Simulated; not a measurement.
## GaN (P6_3mc): V_N, q = +3

How does the lattice of GaN (P6_3mc) respond to V_N at charge +3, and which states lie at the filling edge? The model is a cell of 128 host atoms with 1 N taken out.

Main program and level: unnamed code; plane-wave PAW DFT, r2SCAN; relaxation and single points of a defect supercell at fixed charge in a uniform background.

## Step 1: Set-up

The cell holds 127 atoms: 64 Ga and 63 N. Cell: a = 15.136 Å, b = 15.136 Å, c = 12.166 Å, α = 125.7°, β = 125.7°, γ = 93.5°. It derives from GaN (space group P6_3mc). Nearest the centre at fractional (0.552, 0.386, 0.500): Ga116 at 1.95 Å, Ga8 at 1.95 Å, Ga86 at 1.95 Å, Ga20 at 1.95 Å, N126 at 3.18 Å, N78 at 3.18 Å, N95 at 3.18 Å, N93 at 3.18 Å. The cell carries charge +3.

The host's dielectric constants go in as inputs: (5.83, 5.83, 6.02) for the electrons alone, (10.10, 10.10, 11.19) with the ions, computed on the host (DFPT, PBEsol, on the r2SCAN cell), and a cell off the functional's own equilibrium shifts the ionic part.

The cell's shortest repeat is 12.2 Å.

Spin is on, and the cell's moment is fixed at 2 μB.

## Step 2: Relaxation, r2SCAN

Random displacements of about 0.05 Å break the site symmetry at the start, so that the relaxation can reach a distorted minimum if there is one. Forces are taken at the zone centre alone. The cell holds 3 electrons fewer than the neutral one, with a uniform background that keeps it neutral on the whole. The moment is locked at 2 μB to get this spin state; other moments, where tried, are runs of their own.

qp3_M2.relax/input.yaml

```yaml
crystal:
  lattice:
    - [-4.77490891, 2.75679494, 5.18383173]
    - [4.77490891, -2.75679494, 5.18383173]
    - [1.5916363, 2.75679494, -5.18383173]
  atoms:
    - { symbol: Ga, position: [0.41621978, 0.08288645, 0.0] }
    - { symbol: Ga, position: [0.41621978, 0.58288645, 0.5] }
    - { symbol: Ga, position: [0.91621978, 0.08288645, 0.5] }
    - { symbol: Ga, position: [0.91621978, 0.58288645, 0.0] }
    - { symbol: Ga, position: [0.33288645, 0.16621978, 0.5] }
    - { symbol: Ga, position: [0.33288645, 0.66621978, 0.0] }
    - { symbol: Ga, position: [0.83288645, 0.16621978, 0.0] }
    - { symbol: Ga, position: [0.83288645, 0.66621978, 0.5] }
    - { symbol: "N", position: [0.10461355, 0.27128022, 0.5] }
    - { symbol: "N", position: [0.10461355, 0.77128022, 0.0] }
    - { symbol: "N", position: [0.60461355, 0.27128022, 0.0] }
    - { symbol: "N", position: [0.60461355, 0.77128022, 0.5] }
    - { symbol: "N", position: [0.02128022, 0.35461355, 0.0] }
    - { symbol: "N", position: [0.02128022, 0.85461355, 0.5] }
    - { symbol: "N", position: [0.52128022, 0.35461355, 0.5] }
    - { symbol: "N", position: [0.52128022, 0.85461355, 0.0] }
  supercell: [2, 2, 2]
  defects: [{ vacancy: 89 }]
total_charge: 3
basis:
  ecutwfc: 500
  xc_grid: 2
hamiltonian:
  xc: r2scan
  pseudopotentials: { kind: paw, paw: { folder: soft_1 } }
kpoints:
  mp_grid: { grid: [1, 1, 1] }
magnetization:
  spin_polarized: true
  initial_magnetization: 2
  spin_locking: { lock_magnetization: hard }
scf:
  occupations: { method: fixed }
  max_iter: 80
output:
  forces: true
  charged_corrections: { epsilon: [5.83, 5.83, 6.02], static_epsilon: [10.1, 10.1, 11.19] }
relax:
  f_tol: 0.02
  max_steps: 80
  random_displacement: { amplitude: 0.05, seed: 7934 }
checkpoint:
  write: "../qp3_M2.relax.run"
  compress: false
  write_wavefunctions: true
  write_every: 100000
```

On the command line:

```
dft run input.yaml --threads 32 --pin off --max-ram 56524MiB --backend cuda --events-out ev --progress --plain --runs-dir out --max-vram 78GiB
```

The program printed:

```text
Warning: This run holds its total moment fixed (magnetization.spin_locking.lock_magnetization: hard) and mixes its density by anderson or broyden (scf.mixing.algorithm, typed or taken by auto). Slabs  [...]
Engine: dft, aarch64-unknown-linux-gnu
[...]
Pseudopotential: Ga, paw, valence charge 13, recommended cutoff 500 eV (meta_gga), soft_1/Ga.paw
Pseudopotential: N, paw, valence charge 5, recommended cutoff 500 eV (meta_gga), soft_1/N.paw
Functional definition: r2SCAN
[...]
Crystal: 127 atoms, lattice volume = 1455.724 Å³
Basis set: ecut = 500 eV, 36923 PW (Γ), exchange–correlation on 240×240×180 points (8 copies of the dense FFT grid, shifted against one another)
Bands: 700, of which v1, the nominal top of the filled ones, is band 572 counted from 1 (571 counted from 0)
[...]
SCF iter  13: F=-266925.992988 eV  HF=-266925.992988 eV  |F-HF|=5.73e-7  |Δ(HF+E_count)|=   1.58e-5  Δρ=8.30e-6 (↑8.30e-6 ↓8.18e-6)  dr2=2.80e-6  dr2_τ=2.04e-8  dr2_m=3.77e-8  M=2.000 μB ∫|m|=2.530 μB [...]
SCF 1 converged in 13 iterations: F = -266925.992988 eV  dr2 = 2.80e-6
[...]
relax step   1: F+E_penalty+E_count = -266925.99298781 eV  Δ(F+E_penalty+E_count) = +0.000e0 eV  max|allowed force component| = 1.582e0 eV/Å  Δτ_max = 0.0000 Å  (13 SCF iters, dr2 threshold 1.00e-5 eV [...]
[...]
SCF 2 converged in 8 iterations: F = -266928.106489 eV  dr2 = 1.68e-5
[...]
relax step   5: F+E_penalty+E_count = -266928.88556108 eV  Δ(F+E_penalty+E_count) = -5.360e-4 eV  max|allowed force component| = 9.245e-3 eV/Å  Δτ_max = 0.0168 Å  (9 SCF iters, accepted)
[...]
SCF 6 converged in 2 iterations: F = -266928.885561 eV  dr2 = 8.35e-9
[...]
SCF converged after 2 iterations
[...]
```

It took 15 s on 1 × NVIDIA GB200 with 32 threads of Arm Neoverse V2, shared host; peak memory 3.4 GiB; 52 s of CPU time.

Relaxation path:

| step | energy less that of the first step (eV) | largest force component (eV/Å) |
| --- | --- | --- |
| 1 | 0.0000 | 1.5817 |
| 2 | -2.1135 | 0.8457 |
| 3 | -2.8879 | 0.1052 |
| 4 | -2.8920 | 0.0449 |
| 5 | -2.8926 | 0.0092 |

The atoms that moved most (Å, from the sites as typed, ahead of the random displacement, the mean shift of all atoms taken out):

| atom | dx | dy | dz | length |
| --- | --- | --- | --- | --- |
| Ga20 | 0.004 | -0.002 | -0.049 | 0.049 |
| N120 | -0.020 | -0.002 | -0.004 | 0.020 |
| N12 | -0.008 | 0.018 | -0.004 | 0.020 |
| N106 | -0.015 | -0.011 | -0.002 | 0.019 |
| N95 | 0.013 | -0.007 | -0.012 | 0.019 |
| N11 | 0.002 | 0.018 | -0.002 | 0.019 |
| N92 | 0.008 | -0.004 | 0.016 | 0.019 |
| Ga86 | -0.015 | 0.009 | 0.007 | 0.019 |

The largest force component ends at 0.0092 eV/Å, within the tolerance of 0.02 eV/Å. The energy fell by 2.89 eV, counted from the randomly displaced start.

Neighbours of the ideal centre at the end:

| atom | distance (Å) |
| --- | --- |
| Ga116 | 1.948 |
| Ga8 | 1.957 |
| Ga86 | 1.959 |
| Ga20 | 2.005 |
| N95 | 3.154 |
| N126 | 3.156 |
| N92 | 3.159 |
| N106 | 3.160 |
| N78 | 3.162 |
| N91 | 3.163 |
| N120 | 3.164 |
| N93 | 3.165 |
| N73 | 3.168 |
| N12 | 3.170 |
| N15 | 3.170 |
| N11 | 3.172 |

## Step 3: Single point on the relaxed structure

The energy is taken again at one point at (¼, ¼, ¼), on the same structure. This run also reports how far each state near the gap is spread, and the spin density at the nuclei.

The sampling is now one point at (¼, ¼, ¼).

qp3_M2.point/input.yaml

```yaml
crystal:
  checkpoint: "../qp3_M2.relax.run"
  host: checkpoint
total_charge: 3
basis:
  ecutwfc: 500
  xc_grid: 2
hamiltonian:
  xc: r2scan
  pseudopotentials: { kind: paw, paw: { folder: soft_1 } }
kpoints:
  mp_grid: { grid: [1, 1, 1], shift: [0.25, 0.25, 0.25] }
magnetization:
  spin_polarized: true
  initial_magnetization: 2
  spin_locking: { lock_magnetization: hard }
scf:
  occupations: { method: fermi_dirac, width: 0.01 }
  max_iter: 80
output:
  forces: true
  eigenvalues: true
  charged_corrections:
    epsilon: [5.83, 5.83, 6.02]
    static_epsilon: [10.1, 10.1, 11.19]
    defect_position: [0.552307, 0.38564, 0.5]
  eigenstates: { localisation: true }
  populations: true
  efg: {}
checkpoint:
  read: "../qp3_M2.relax.run"
  write: "../qp3_M2.point.run"
  compress: false
  write_wavefunctions: false
  write_every: 100000
```

The program printed:

```text
[...]
crystal.checkpoint: the structure is that of <dir>, a `relax` run, at its step 5: its result, under r2scan at a charge of 3 e; 127 atoms read, 0 with a starting moment; crystal.structure_sha256 for th [...]
[...]
Crystal: 127 atoms, lattice volume = 1455.724 Å³
Basis set: ecut = 500 eV, 36923 PW (Γ), exchange–correlation on 240×240×180 points (8 copies of the dense FFT grid, shifted against one another)
Bands: 700, of which v1, the nominal top of the filled ones, is band 572 counted from 1 (571 counted from 0)
[...]
k-points: 1
[...]
SCF iter   1: F=—  HF=-266930.944347 eV  |F-HF|=—  |Δ(HF+E_count)|=         —  Δρ=3.24e-3 (↑1.16e-3 ↓3.24e-3)  dr2=8.76e-1  dr2_τ=3.02e-3  dr2_m=4.57e-2  M=2.000 μB ∫|m|=2.602 μB  β_m=1.20  ethr=7.64e [...]
[...]
SCF 1 converged in 15 iterations: F = -266930.889346 eV  dr2 = 2.01e-8
[...]
SCF converged after 15 iterations
[...]
--- Löwdin populations: 127 sites ---
[...]
spilling = 0.001681 (of n_electrons = 1144.000000)
[...]
```

The job ended after 14 s (1 × NVIDIA GB200 with 32 threads; peak memory 2.9 GiB; 3.1 min of CPU time).

Under r2SCAN at one point at (¼, ¼, ¼) the largest force component on this structure is 1.25 eV/Å, so it isn't at rest in these settings.

From eigenstates.tsv, first k-point; energies on the run's zero. The participation number counts the atoms that a state is spread over, of 127; bands count from 0.

| spin | band | energy (eV) | occupation | participation | largest share on | share |
| --- | --- | --- | --- | --- | --- | --- |
| down | 565 | 8.780 | 1.00 | 67.6 | N42 | 0.03 |
| down | 566 | 8.860 | 1.00 | 69.2 | N13 | 0.02 |
| down | 567 | 8.917 | 1.00 | 56.2 | N14 | 0.03 |
| down | 568 | 9.067 | 1.00 | 62.0 | N58 | 0.05 |
| down | 569 | 9.100 | 1.00 | 73.4 | N47 | 0.03 |
| down | 570 | 9.183 | 0.95 | 47.4 | N122 | 0.04 |
| down | 571 | 9.244 | 0.04 | 22.4 | Ga8 | 0.09 |
| down | 572 | 9.279 | 0.00 | 52.5 | N121 | 0.04 |
| down | 573 | 12.109 | 0.00 | 12.2 | Ga86 | 0.23 |
| down | 574 | 12.291 | 0.00 | 9.7 | Ga20 | 0.28 |
| down | 575 | 12.420 | 0.00 | 9.7 | Ga8 | 0.20 |
| up | 567 | 8.812 | 1.00 | 60.2 | N47 | 0.03 |
| up | 568 | 8.828 | 1.00 | 68.5 | N48 | 0.02 |
| up | 569 | 9.049 | 1.00 | 59.1 | N58 | 0.05 |
| up | 570 | 9.085 | 1.00 | 72.4 | N47 | 0.02 |
| up | 571 | 9.131 | 1.00 | 45.6 | N122 | 0.05 |
| up | 572 | 9.162 | 1.00 | 56.7 | N121 | 0.03 |
| up | 573 | 11.970 | 0.00 | 11.1 | Ga86 | 0.24 |
| up | 574 | 12.130 | 0.00 | 9.1 | Ga20 | 0.29 |
| up | 575 | 12.235 | 0.00 | 9.3 | Ga116 | 0.21 |
| up | 576 | 13.219 | 0.00 | 97.9 | Ga86 | 0.04 |
| up | 577 | 13.248 | 0.00 | 100.9 | Ga20 | 0.02 |

Under r2SCAN at one point at (¼, ¼, ¼), the highest filled state is spin down, spread over 47 of 127 atoms, and the lowest empty one, 0.06 eV above it, is spin down, spread over 22 of 127 atoms.

The largest moments in the atoms' spheres: N12 0.05, N120 0.05, N105 0.04, N10 0.04, N91 0.04, N73 0.04 μB.

Contact couplings A = (2/3) μ0 ge μB gN μN ρs / (2S h), for each element's most abundant magnetic isotope:

| atom | isotope | distance from the centre (Å) | contact spin density (e/Å³) | A (MHz) |
| --- | --- | --- | --- | --- |
| Ga86 | 69Ga | 1.96 | -0.397 | -31.7 |
| Ga20 | 69Ga | 2.01 | -0.338 | -26.9 |
| Ga88 | 69Ga | 4.90 | -0.332 | -26.5 |
| Ga69 | 69Ga | 4.91 | -0.332 | -26.5 |
| Ga112 | 69Ga | 3.24 | 0.310 | 24.7 |
| Ga72 | 69Ga | 7.58 | -0.279 | -22.3 |
| Ga53 | 69Ga | 7.58 | -0.279 | -22.3 |
| Ga85 | 69Ga | 6.65 | -0.276 | -22.0 |
| Ga40 | 69Ga | 6.66 | -0.275 | -22.0 |
| Ga101 | 69Ga | 4.90 | -0.267 | -21.3 |

From the caveats of place-levels on the r2SCAN run of this state at one point at (¼, ¼, ¼), each cut to its opening words:

- charge +3 (2 μB): how wide its charge is, is not read beside other atoms or cores, and a band state would take no correction
- charge +3 (2 μB): its alignment with the host at atomic sites is doubtful: the mean over the far sites moves by +0.0553 eV from their farther parts to their nearer, more than [...]
- charge +3 (2 μB): the host's ions (past the first shell or, of a walk that freed a part, those that it held) aren't shown at rest: they stand up to 0.019 Å off their sites, 0.20 [...]
- charge +3 (2 μB): flagged: stability check not made

## Step 4: Summary of results

| Property | Result |
| --- | --- |
| charge | +3 |
| total moment | 2.00 μB, locked in the input |
| energy gained in the first finished relaxation of this state as set up | 2.89 eV, from the randomly displaced start |
| largest displacement from the ideal sites | 0.05 Å |
| atoms nearest to the centre | Ga 1.95, Ga 1.96, Ga 1.96, Ga 2.01, N 3.15, N 3.16, N 3.16, N 3.16, N 3.16, N 3.16, N 3.16, N 3.16, N 3.17, N 3.17 Å |
| highest filled state at the first k-point | spin down, spread over 47 of 127 atoms |
| lowest empty state at the first k-point | 0.06 eV above it, spin down, spread over 22 of 127 atoms |
| largest moment in an atom's sphere | 0.05 μB on N12; 3 others come within a tenth of that |

What this shows: At charge +3 the cell relaxes by 2.89 eV from its start (a figure that depends in part on that start) in its first finished relaxation; after the last one (r2SCAN) atoms stand up to 0.05 Å from the ideal sites; at the first k-point the highest filled state is spread over 47 of 127 atoms and the lowest empty one lies 0.06 eV above it. place-levels (r2SCAN) holds charge +3 at 0 μB (lowest) and 2 μB (0.09 eV over the lowest), and puts (+3/+2) at 0.00 eV (with band filling) above the valence top, with a gap of 2.35 eV. The energy fell by 2.893 eV from the randomly displaced start; against the sites as typed, Ga20 ends farthest off, by 0.05 Å, once the mean shift is taken out. Under r2SCAN the spin or a carrier reads as spread out; as far as it is, those hyperfine couplings shrink as the cell grows and aren't those of a centre alone. Limits: one k-point off the zone centre stands for the whole zone; r2SCAN makes the gap too small and tends to spread out bound carriers; force components of up to 1.25 eV/Å remain in a run at the final settings.

[Logs are printed without paths, hosts, clocks, repeated set-up lines and the standing remarks that a program may print on its own settings, such as how far it seeks lower states.]

[Hosts, paths, dates, database ids (printed as entryN), source tags and the programs' standing remarks are cut or masked in the printed files.]

[A defect's name tells the site on which it was built; relaxed atoms can leave that site.]

[For some hosts the program warned that the k-mesh of the response run may be too coarse for force constants and the static dielectric constant; such warnings are not shown here.]
